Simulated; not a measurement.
# InP (F-43m): phonons up a ladder of methods

Wanted: the same phonon run on InP (F-43m) at several levels of theory.

Calculated with an electronic-structure code; DFT LDA, scalar-relativistic, plane waves, PAW; PAW set soft_1, in the first sound run; inputs show where later runs differ.

The experiments to compare with:

“Effect of the Indentation Load on the Raman Spectra of the InP Crystal” (2022, pmc:9331096) reports for InP, zinc blende (B3), by confocal micro-Raman, 532 nm (undoped (001) wafer, vertical gradient freeze, not indented): Raman mode (TO) 306.9 ± 0.3 cm⁻¹ [TO mode is forbidden in backscattering from a (001) surface, so the line is weak].

The database entry behind the starting cell differs from later determinations by our own check (0.1 to 0.3 % short, probably kX units), so it need not match the best structure at ambient conditions.

In doubt: the program warns that the response may not be converged on this k-mesh (step 4), which bears on the force constants and all frequencies.

### Step 1. The starting structure

The structure is cubic, space group F-43m (No. 216). Conventional cell: a = 5.861 Å, b = 5.861 Å, c = 5.861 Å, α = 90.00°, β = 90.00°, γ = 90.00°. Nearest to In lie 4 P at 2.54 Å. P has 4 In at 2.54 Å nearest. Farther neighbours are not listed.

### Step 2. Bringing the structure to rest

Harmonic phonons are second derivatives at a point where the forces vanish, and they are wanted at zero stress, so atoms and cell are relaxed first.

The input, input.yaml:

```yaml
crystal:
  lattice:
    - [0.0, 2.9305, 2.9305]
    - [2.9305, 0.0, 2.9305]
    - [2.9305, 2.9305, 0.0]
  atoms:
    - { symbol: In, position: [0.0, 0.0, 0.0] }
    - { symbol: P, position: [0.25, 0.25, 0.25] }
kpoints:
  mp_grid: { grid: [10, 10, 10] }
hamiltonian:
  xc: lda
  pseudopotentials: { kind: paw, paw: { folder: soft_1 }, xc_functional: pbe }
scf:
  occupations: { method: gaussian, width: 0.02 }
output:
  forces: true
  stress: true
  eigenvalues: true
relax:
  adjacent_minimum: "off"
  f_tol: 0.005
  max_steps: 80
  cell: { stress_tol: 0.05 }
```

The run is started by

```
$ dft run input.yaml --threads 4 --pin off --max-ram 16384MiB --backend cpu --events-out ev --progress --plain --runs-dir out
```

Numbers of over 12 decimals in the logs are rounded to 6 here.

The program printed:

```text
Engine: dft, aarch64-unknown-linux-gnu
Pseudopotentials: kind: paw
Pseudopotential: In, paw, valence charge 13, recommended cutoff 420 eV (normal), soft_1/In.paw
Pseudopotential: P, paw, valence charge 5, recommended cutoff 420 eV (normal), soft_1/P.paw
Functional definition: SPW92
  exchange = slater_x
  correlation = pw_c
Crystal: 2 atoms, lattice volume = 50.333 Å³
Basis set: ecut = 420 eV, 941 PW (Γ)
Bands: 13, of which v1, the nominal top of the filled ones, is band 9 counted from 1 (8 counted from 0)
Symmetry: 24 space group operations
Space group: F-43m (ITA 216), of the structure as read, at distance tolerance 3.7e-5 Å
k-points: 47 of 1000 (time reversal used)
Non-local potential: In, projectors of the file, l = 0: 2, l = 1: 2, l = 2: 2, l = 3: 1
Non-local potential: P, projectors of the file, l = 0: 2, l = 1: 2, l = 2: 1
PAW form: soft (Blöchl's): semilocal exchange-correlation on the pseudo side does not see the compensation charge
PAW frozen core: In, regenerated for the run's functional, and the local potential with it (the file was generated under x = pbe(κ = 0.804, μ = 0.219515), c = pbe(β = 0.066725))
PAW frozen core: P, regenerated for the run's functional, and the local potential with it (the file was generated under x = pbe(κ = 0.804, μ = 0.219515), c = pbe(β = 0.066725))
PAW one-centre angular grid: In, 590 points (default); XC on 64 Gauss nodes
PAW one-centre angular grid: P, 110 points (default); XC on 64 Gauss nodes
Initial density: superposition of atomic densities (chi_scale 0.1, normalization cell, long waves kept (reshape's long-wave potential 0.00 eV rms))
Initial wavefunctions: pseudopotential atomic-orbital guess
Functional: x = slater, c = lda
SCF iter   1: F=—  HF=-6183.851446 eV  |F-HF|=—  |Δ(HF+E_count)|=         —  Δρ=3.22e-2  dr2=7.72e-1  ethr=3.10e-3  ⟨swp⟩=6.3  Hψ=4233  notcnv=0
preconditioner: auto → none  [insulator: Δε(μ)=0.809 eV  Ē_g=14.376 eV  σ=0.020 eV  W_gap=1.00  n_scr=14 (ndim 8)  ℏωp=22.2 eV  f_vac=0.000  D(μ)=0.00/eV (n_scr^D=0)  ε∞_Penn≈3.4]
SCF iter   2: F=—  HF=-6183.623863 eV  |F-HF|=—  |Δ(HF+E_count)|=   2.28e-1  Δρ=1.51e-2  dr2=9.14e-2  ethr=3.10e-3  ⟨swp⟩=3.5  Hψ=1527  notcnv=0
SCF iter   3: F=—  HF=-6183.603576 eV  |F-HF|=—  |Δ(HF+E_count)|=   2.03e-2  Δρ=5.74e-3  dr2=1.23e-2  ethr=5.08e-4  ⟨swp⟩=2.6  Hψ=1073  notcnv=0
SCF iter   4: F=—  HF=-6183.600944 eV  |F-HF|=—  |Δ(HF+E_count)|=   2.63e-3  Δρ=6.96e-4  dr2=1.15e-4  ethr=6.83e-5  ⟨swp⟩=3.0  Hψ=1205  notcnv=0
SCF iter   5: F=—  HF=-6183.600918 eV  |F-HF|=—  |Δ(HF+E_count)|=   2.64e-5  Δρ=1.39e-4  dr2=5.51e-6  ethr=6.36e-7  ⟨swp⟩=2.0  Hψ=1022  notcnv=0
SCF iter   6: F=—  HF=-6183.600913 eV  |F-HF|=—  |Δ(HF+E_count)|=   4.85e-6  Δρ=1.71e-5  dr2=1.13e-7  ethr=3.06e-8  ⟨swp⟩=2.8  Hψ=1034  notcnv=0
SCF iter   7: F=-6183.600913 eV  HF=-6183.600913 eV  |F-HF|=1.63e-9  |Δ(HF+E_count)|=   5.88e-9  Δρ=1.53e-6  dr2=1.96e-9  ethr=5.56e-10  ⟨swp⟩=6.9  Hψ=3022  notcnv=0
SCF 1 converged in 7 iterations: F = -6183.600913 eV  dr2 = 1.96e-9
  greatest PAW one-centre occupation: 0.982 electrons in one spin orbital (limit 2), on the In atom at site 0 (counted from 0), in its partial waves of l = 2
relax step   1: F+E_penalty+E_count = -6183.60091275 eV  Δ(F+E_penalty+E_count) = +0.000e0 eV  max|allowed force component| = 2.591e-16 eV/Å  Δτ_max = 0.0000 Å  P = -1.201 GPa  Ω = 50.333 Å³  (7 SCF iters, dr2 threshold 1.00e-7 eV, accepted)
Crystal: 2 atoms, lattice volume = 49.324 Å³
Initial density: handed on by an earlier stage of this run
Initial wavefunctions: those handed on with the density
iter 1 solved again at ethr=4.94e-6 eV; its pass at ethr=3.10e-3 eV (dr2=8.89e-4 eV) is discarded
SCF iter   1: F=—  HF=-6183.604572 eV  |F-HF|=—  |Δ(HF+E_count)|=         —  Δρ=1.01e-3  dr2=9.42e-4  ethr=4.94e-6  ⟨swp⟩=2.0  Hψ=4685  notcnv=0
preconditioner: auto → none  [insulator: Δε(μ)=0.600 eV  Ē_g=14.687 eV  σ=0.020 eV  W_gap=1.00  n_scr=14 (ndim 8)  ℏωp=22.4 eV  f_vac=0.005  D(μ)=0.00/eV (n_scr^D=0)  ε∞_Penn≈3.3]
SCF iter   2: F=—  HF=-6183.604285 eV  |F-HF|=—  |Δ(HF+E_count)|=   2.87e-4  Δρ=3.54e-4  dr2=6.66e-5  ethr=4.94e-6  ⟨swp⟩=2.0  Hψ=964  notcnv=0
SCF iter   3: F=—  HF=-6183.604274 eV  |F-HF|=—  |Δ(HF+E_count)|=   1.05e-5  Δρ=1.48e-4  dr2=9.04e-6  ethr=3.70e-7  ⟨swp⟩=2.1  Hψ=747  notcnv=0
SCF iter   4: F=—  HF=-6183.604274 eV  |F-HF|=—  |Δ(HF+E_count)|=   1.16e-9  Δρ=3.78e-5  dr2=6.39e-7  ethr=5.02e-8  ⟨swp⟩=1.6  Hψ=694  notcnv=0
SCF iter   5: F=-6183.604274 eV  HF=-6183.604274 eV  |F-HF|=2.12e-9  |Δ(HF+E_count)|=   8.66e-8  Δρ=4.75e-6  dr2=7.04e-9  ethr=1.11e-9  ⟨swp⟩=6.7  Hψ=3154  notcnv=0
SCF 2 converged in 5 iterations: F = -6183.604274 eV  dr2 = 7.04e-9
relax step   2: F+E_penalty+E_count = -6183.60427416 eV  Δ(F+E_penalty+E_count) = -3.361e-3 eV  max|allowed force component| = 7.401e-17 eV/Å  Δτ_max = 0.0000 Å  P = +0.193 GPa  Ω = 49.324 Å³  energy of the carried Pulay correction = +1.043e-4 eV  (5 SCF iters, dr2 threshold 2.00e-7 eV, accepted)
Crystal: 2 atoms, lattice volume = 49.462 Å³
iter 1 solved again at ethr=9.81e-8 eV; its pass at ethr=3.10e-3 eV (dr2=1.77e-5 eV) is discarded
SCF iter   1: F=—  HF=-6183.604346 eV  |F-HF|=—  |Δ(HF+E_count)|=         —  Δρ=1.39e-4  dr2=1.82e-5  ethr=9.81e-8  ⟨swp⟩=2.9  Hψ=4454  notcnv=0
preconditioner: auto → none  [insulator: Δε(μ)=0.573 eV  Ē_g=14.682 eV  σ=0.020 eV  W_gap=1.00  n_scr=14 (ndim 8)  ℏωp=22.4 eV  f_vac=0.008  D(μ)=0.00/eV (n_scr^D=0)  ε∞_Penn≈3.3]
SCF iter   2: F=—  HF=-6183.604340 eV  |F-HF|=—  |Δ(HF+E_count)|=   5.62e-6  Δρ=4.94e-5  dr2=1.35e-6  ethr=9.81e-8  ⟨swp⟩=2.0  Hψ=786  notcnv=0
SCF iter   3: F=—  HF=-6183.604340 eV  |F-HF|=—  |Δ(HF+E_count)|=   3.15e-7  Δρ=1.95e-5  dr2=1.71e-7  ethr=7.51e-9  ⟨swp⟩=2.9  Hψ=1049  notcnv=0
SCF iter   4: F=-6183.604340 eV  HF=-6183.604340 eV  |F-HF|=5.40e-9  |Δ(HF+E_count)|=   1.17e-8  Δρ=6.85e-6  dr2=1.94e-8  ethr=5.19e-10  ⟨swp⟩=6.0  Hψ=2969  notcnv=0
SCF 3 converged in 4 iterations: F = -6183.604340 eV  dr2 = 1.94e-8
relax step   3: F+E_penalty+E_count = -6183.60433983 eV  Δ(F+E_penalty+E_count) = -6.567e-5 eV  max|allowed force component| = 6.881e-17 eV/Å  Δτ_max = 0.0000 Å  P = -0.006 GPa  Ω = 49.462 Å³  energy of the carried Pulay correction = +8.999e-5 eV  (4 SCF iters, dr2 threshold 9.35e-8 eV, accepted)
Initial wavefunctions: pseudopotential atomic-orbital guess (no wavefunctions were taken with the density)
iter 1 solved again at ethr=1.25e-6 eV; its pass at ethr=3.10e-3 eV (dr2=2.24e-4 eV) is discarded
SCF iter   1: F=—  HF=-6183.604254 eV  |F-HF|=—  |Δ(HF+E_count)|=         —  Δρ=1.49e-5  dr2=3.55e-8  ethr=1.25e-6  ⟨swp⟩=3.0  Hψ=6052  notcnv=0
eigensolver tolerance schedule: the retry pair's looser diagonalisation over-reported the residual by 6320.51 of it (diagonalisation noise at an unbounded share of the residual, at the tolerance the schedule requests for it); recorded, not acted on — ethr = c·dr2/N_el stays at c = 1.0e-1
preconditioner: auto → none  [insulator: Δε(μ)=0.575 eV  Ē_g=14.681 eV  σ=0.020 eV  W_gap=1.00  n_scr=14 (ndim 8)  ℏωp=22.4 eV  f_vac=0.008  D(μ)=0.00/eV (n_scr^D=0)  ε∞_Penn≈3.3]
SCF iter   2: F=—  HF=-6183.604255 eV  |F-HF|=—  |Δ(HF+E_count)|=   1.38e-6  Δρ=7.53e-6  dr2=7.61e-9  ethr=1.97e-10  ⟨swp⟩=3.3  Hψ=1419  notcnv=0
SCF iter   3: F=—  HF=-6183.604255 eV  |F-HF|=—  |Δ(HF+E_count)|=   3.09e-9  Δρ=2.97e-6  dr2=6.44e-9  ethr=4.23e-11  ⟨swp⟩=2.0  Hψ=1034  notcnv=0
SCF iter   4: F=—  HF=-6183.604255 eV  |F-HF|=—  |Δ(HF+E_count)|=   2.09e-9  Δρ=8.18e-7  dr2=1.78e-10  ethr=3.58e-11  ⟨swp⟩=2.0  Hψ=760  notcnv=0
SCF iter   5: F=—  HF=-6183.604255 eV  |F-HF|=—  |Δ(HF+E_count)|=  9.91e-11  Δρ=2.23e-7  dr2=2.39e-11  ethr=1.00e-12  ⟨swp⟩=2.1  Hψ=984  notcnv=0
SCF iter   6: F=-6183.604255 eV  HF=-6183.604255 eV  |F-HF|=3.64e-12  |Δ(HF+E_count)|=  6.37e-12  Δρ=8.36e-8  dr2=1.25e-12  ethr=1.00e-12  ⟨swp⟩=7.3  Hψ=3312  notcnv=0
SCF 4 converged in 6 iterations: F = -6183.604255 eV  dr2 = 1.25e-12
relax step   4: F+E_penalty+E_count = -6183.60425493 eV  Δ(F+E_penalty+E_count) = +8.490e-5 eV  max|allowed force component| = 6.129e-17 eV/Å  Δτ_max = 0.0000 Å  P = -0.008 GPa  Ω = 49.462 Å³  stress off target by 7.79e-3 GPa  SCF on the basis re-selected at this cell (its energy is not comparable with the rows above)  (6 SCF iters)
basis re-selected at this cell: Δ(F+E_penalty+E_count) = +8.490e-5 eV, ΔP = -0.002 GPa vs the last step (what re-selecting the basis moved, of the pressure what is left beyond the Pulay correction that the steps carried, after the strain that the cell walked since its last selection, with what the two solves' SCF thresholds leave and, on support functions, any second-order correction that the steps lacked; it is no m [...]
SCF converged after 6 iterations
Free energy (F): -6183.604255 eV
Harris-Foulkes:  -6183.604255 eV  (|F-HF|=3.64e-12)
Internal energy: -6183.604255 eV  (E = F + TS)
E sigma→0 (E₀):  -6183.604255 eV
Fermi energy:    7.286479 eV
--- Per-component energies (eV) ---
  E_band       = -53.156037
  E_kinetic    = 289.150829
  E_local      = -1325.198509  (includes V_loc(G=0)·N_el)
  E_nonlocal   = 363.947143
  E_hartree    = 529.291327
  E_xc         = -214.136662
  E_vxc        = -151.772128  (∫ρ·V_xc dr)
  E_paw        = -4599.225456  (= ΣΔE_a)
  E_vpaw       = -287.866125  (= ΣTr[D̂ρ^β])
  E_aug_tail   = 0.000084  (compensation charges beyond the density's cutoff)
  E_ewald      = -1227.834897
  E_core_change = 0.401886  (= ΣΔE_core)
  E_smearing   = -0.000000  (= −TS)
  E_closure    = 0.000000  (closes the sum)
  Σ components = -6183.604255   (vs F -6183.604255, Δ=0.00e0)
--- Forces (eV/Å), atoms counted from 1 ---
  atom   1  In     0.00000000    -0.00000000    -0.00000000
  atom   2  P     -0.00000000     0.00000000     0.00000000
  max |Σ_I F_I| component: 8.79e-17 eV/Å
--- Stress (GPa, compression-positive) ---
       -0.007792       0.000000       0.000000
        0.000000      -0.007792       0.000000
        0.000000       0.000000      -0.007792
  P = ⅓ Tr σ = -0.0078 GPa (-0.078 kbar)
--- Band table (eV; the first three rows and the last of 47) ---
  k-point 0: bands = [... 5 lower, -4.6799, 6.9987, 6.9987, 6.9987, 7.5735, 10.9566, 10.9566, 10.9566]
  k-point 1: bands = [... 5 lower, -4.5608, 5.7768, 6.8670, 6.8670, 8.3972, 11.0256, 11.1506, 11.1506]
  k-point 2: bands = [... 5 lower, -4.2181, 4.2067, 6.5707, 6.5707, 8.7034, 11.5368, 11.5368, 11.6686]
  k-point 46: bands = [... 5 lower, -2.0982, 1.1830, 3.9780, 3.9962, 10.6614, 10.9615, 13.0406, 13.4536]
--- Relaxed structure (3 steps of the walk, 3 accepted, 1 SCFs on fresh bases) ---
  F+E_penalty+E_count = -6183.60425493 eV   max|allowed force component| = 6.129e-17 eV/Å   (the final SCF, on the basis selected at the relaxed cell)
  cell:  # Å, volume = 49.4619 Å³
    - [0, 2.913491, 2.913491]
    - [2.913491, 0, 2.913491]
    - [2.913491, 2.913491, 0]
  atoms:
    - { symbol: In, position: [0, 0, 0] }
    - { symbol: P, position: [0.25, 0.25, 0.25] }
```

Elapsed: 3.8 s, on 4 threads of Arm Neoverse V2, shared host; peak memory 0.34 GiB.

Step by step:

| step | energy less that of the first step (eV) | largest force component (eV/Å) | pressure (GPa) | volume (Å³) |
| --- | --- | --- | --- | --- |
| 1 | 0.0000 | 0.0000 | -1.20 | 50.33 |
| 2 | -0.0034 | 0.0000 | 0.19 | 49.32 |
| 3 | -0.0034 | 0.0000 | -0.01 | 49.46 |
| 4* | -0.0033 | 0.0000 | -0.01 | 49.46 |

Relaxation steps marked * repeat the geometry before them on a plane-wave basis chosen anew for their cell, so energy and pressure can jump there.

Forces are held to the 24 operations that the run works with; a distortion that breaks them can't arise in this run.

| conventional cell, symmetrised | before | after | change |
| --- | --- | --- | --- |
| a (Å) | 5.861 | 5.827 | -0.6 % |
| b (Å) | 5.861 | 5.827 | -0.6 % |
| c (Å) | 5.861 | 5.827 | -0.6 % |
| volume (Å³/atom) | 25.17 | 24.73 | -1.7 % |

Final coordinates:

```xyz
2
Lattice="0.0000 2.9135 2.9135 2.9135 0.0000 2.9135 2.9135 2.9135 0.0000" Properties=species:S:1:pos:R:3 pbc="T T T"
In    0.0000    0.0000    0.0000
P     1.4567    1.4567    1.4567
```

This step gave:

```
pressure           : -0.007792 GPa
gap on the k-mesh  : 0.5747 eV
volume per atom    : 24.73 Å³
direct gap on mesh : 0.5747 eV
```

In this step the volume went from 25.17 to 24.73 Å³/atom.

### Step 3. Relaxing to small forces for the phonons, k-mesh 12×12×12

Phonons need a cell at rest on their own settings, so the relaxation is repeated with tight tolerances on forces and stress on the k mesh and occupations of the first response run.

input.yaml, the sections that differ from step 2:

```yaml
crystal:
  lattice:
    - [0.0, 2.9134907638, 2.9134907638]
    - [2.9134907638, 0.0, 2.9134907638]
    - [2.9134907638, 2.9134907638, 0.0]
  atoms:
    - { symbol: In, position: [0.0, 0.0, 0.0] }
    - { symbol: P, position: [0.25, 0.25, 0.25] }
kpoints:
  mp_grid: { grid: [12, 12, 12] }
scf:
  occupations: { method: fixed }
relax:
  adjacent_minimum: "off"
  f_tol: 0.001
  max_steps: 60
  cell: { stress_tol: 0.01 }
# hamiltonian, output: as in step 2
```

The program printed:

```text
[...]
Crystal: 2 atoms, lattice volume = 49.462 Å³
Basis set: ecut = 420 eV, 941 PW (Γ)
Bands: 13, of which v1, the nominal top of the filled ones, is band 9 counted from 1 (8 counted from 0)
Symmetry: 24 space group operations
[...]
k-points: 72 of 1728 (time reversal used)
[...]
k-point 71: bands = [... 5 lower, -2.0899, 1.1991, 3.9205, 3.9446, 11.1800, 11.3335, 12.4454, 13.0426]
--- Relaxed structure (1 steps of the walk, 1 accepted, 1 SCFs on fresh bases) ---
[...]
cell:  # Å, volume = 49.4619 Å³
    - [0.0, 2.9134907638, 2.9134907638]
    - [2.9134907638, 0.0, 2.9134907638]
    - [2.9134907638, 2.9134907638, 0.0]
  atoms:
    - { symbol: In, position: [0.0, 0.0, 0.0] }
    - { symbol: P, position: [0.25, 0.25, 0.25] }
[key lines of the parts left out:]
SCF converged after 6 iterations
Free energy (F): -6183.604708 eV
Fermi energy:    6.998360 eV
P = ⅓ Tr σ = -0.0038 GPa (-0.038 kbar)
```

Elapsed: 3.1 s, on 4 threads; peak memory 0.35 GiB.

Little changed from the start: no atom moved by 0.005 Å and no cell edge by 0.1 %.

This step gave:

```
pressure           : -0.003771 GPa
gap on the k-mesh  : 0.5749 eV
direct gap on mesh : 0.5749 eV
```

The forces vanish by symmetry and the pressure is -0.004 GPa, within the tolerances set. The cell now holds 24.73 Å³/atom.

### Step 4. A first phonon run

The phonons are first tried on the mesh that the gap suggested.

Edit input.yaml of step 3 so:

```diff
@@ -16,9 +16,7 @@
 output:
-  forces: true
-  stress: true
   eigenvalues: true
-relax:
-  adjacent_minimum: "off"
-  f_tol: 0.001
-  max_steps: 60
-  cell: { stress_tol: 0.01 }
+phonons:
+  method: dfpt
+  dielectric: true
+  rigid_motions: translations
+  raman: true
```

The program printed:

```text
[...]
Crystal: 2 atoms, lattice volume = 49.462 Å³
Basis set: ecut = 420 eV, 941 PW (Γ), exchange–correlation on 60×60×60 points (8 copies of the dense FFT grid, shifted against one another)
Bands: 13, of which v1, the nominal top of the filled ones, is band 9 counted from 1 (8 counted from 0)
Symmetry: 24 space group operations
k-points: 280 of 1728 (irreducible under 4 space group operations, time reversal used)
[...]
ω (cm⁻¹)  modes    IR ((D/Å)²/amu)  static Raman (Å⁴/amu)  depolarisation
        303.63      2            11.4863               894.5492           0.750
        336.84      1             5.7432              1215.0098           0.750
  optical modes at Γ + LO–TO along q̂ = [0.0000, 0.0000, 1.0000]:
      ω (cm⁻¹)  modes    IR ((D/Å)²/amu)  static Raman (Å⁴/amu)  depolarisation
        303.63      2            11.4863               894.5492           0.750
        336.84      1             5.7432              1215.0098           0.750
[key lines of the parts left out:]
SCF converged after 8 iterations
Free energy (F): -6183.604708 eV
Fermi energy:    6.998358 eV
```

It took 3 min on 4 threads; peak memory 1.6 GiB.

This step gave:

```yaml
sum_rule_residual_before_enforcement: 1.13e-4 eV/Å²
miss_of_the_charge_sum_rule: 7.42e-4 e
estimated_error_of_the_dielectric_tensor: 0.03499
estimated_error_of_the_born_charges: 0.01424 e
point_group: -43m
highest_optical_mode_at_the_zone_centre_no_lo_to_term: 303.6 cm⁻¹
lowest_optical_zone_centre_mode: 303.6 cm⁻¹
mean_high_frequency_dielectric_constant: 11.64
largest_born_charge_third_of_the_trace: 2.464 e
mean_static_dielectric_constant: 14.33
top_of_the_zone_centre_spectrum_with_the_field: 336.8 cm⁻¹
```

The highest optical mode at Γ without the field comes at 303.6 cm⁻¹, but the log warns of the mesh: “the force constants stand on the 12×12×12 k-mesh, whose period is 9.91 times the interband length at k = (0.0000, 0.0000, 0.0000), direct gap 0.575 eV, under 14: take them and everything formed from them as unconverged”.

### Step 5. Tight relaxation, k-mesh 20×20×20

The k mesh is raised to 20×20×20 since a zone-centre run on the first mesh warned that it was too coarse for the force constants, and the cell is relaxed again on it.

input.yaml, the sections that differ from step 4:

```yaml
kpoints:
  mp_grid: { grid: [20, 20, 20] }
output:
  forces: true
  stress: true
  eigenvalues: true
relax:
  adjacent_minimum: "off"
  f_tol: 0.001
  max_steps: 60
  cell: { stress_tol: 0.01 }
# crystal, hamiltonian, scf: as in step 4
# phonons: removed
```

The program printed:

```text
[...]
Crystal: 2 atoms, lattice volume = 49.462 Å³
Basis set: ecut = 420 eV, 941 PW (Γ)
Bands: 13, of which v1, the nominal top of the filled ones, is band 9 counted from 1 (8 counted from 0)
Symmetry: 24 space group operations
[...]
k-points: 256 of 8000 (time reversal used)
[...]
k-point 255: bands = [... 5 lower, -2.0901, 1.1991, 3.9204, 3.9445, 11.1799, 11.3334, 12.4454, 13.0425]
--- Relaxed structure (1 steps of the walk, 1 accepted, 1 SCFs on fresh bases) ---
[...]
cell:  # Å, volume = 49.4619 Å³
    - [0.0, 2.9134907638, 2.9134907638]
    - [2.9134907638, 0.0, 2.9134907638]
    - [2.9134907638, 2.9134907638, 0.0]
  atoms:
    - { symbol: In, position: [0.0, 0.0, 0.0] }
    - { symbol: P, position: [0.25, 0.25, 0.25] }
[key lines of the parts left out:]
SCF converged after 6 iterations
Free energy (F): -6183.604889 eV
Fermi energy:    6.998180 eV
P = ⅓ Tr σ = -0.0003 GPa (-0.003 kbar)
```

Run time: 10 s. Hardware: 4 threads; peak memory 0.49 GiB.

Little changed from the start: no atom moved by 0.005 Å and no cell edge by 0.1 %.

Numbers from this step:

| Item | Value |
| --- | --- |
| pressure | -3.00e-4 GPa |
| gap on the k-mesh | 0.5750 eV |
| direct gap on mesh | 0.5750 eV |

The forces vanish by symmetry and the pressure is 0.000 GPa, within the tolerances set. The cell now holds 24.73 Å³/atom.

(Part 1 of 3 ends here.)

[Logs are printed without paths, hosts, clocks, repeated set-up lines and the standing remarks that a program may print on its own settings, such as how far it seeks lower states.]

[Hosts, paths, dates, database ids (printed as entryN), source tags and the programs' standing remarks are cut or masked in the printed files.]
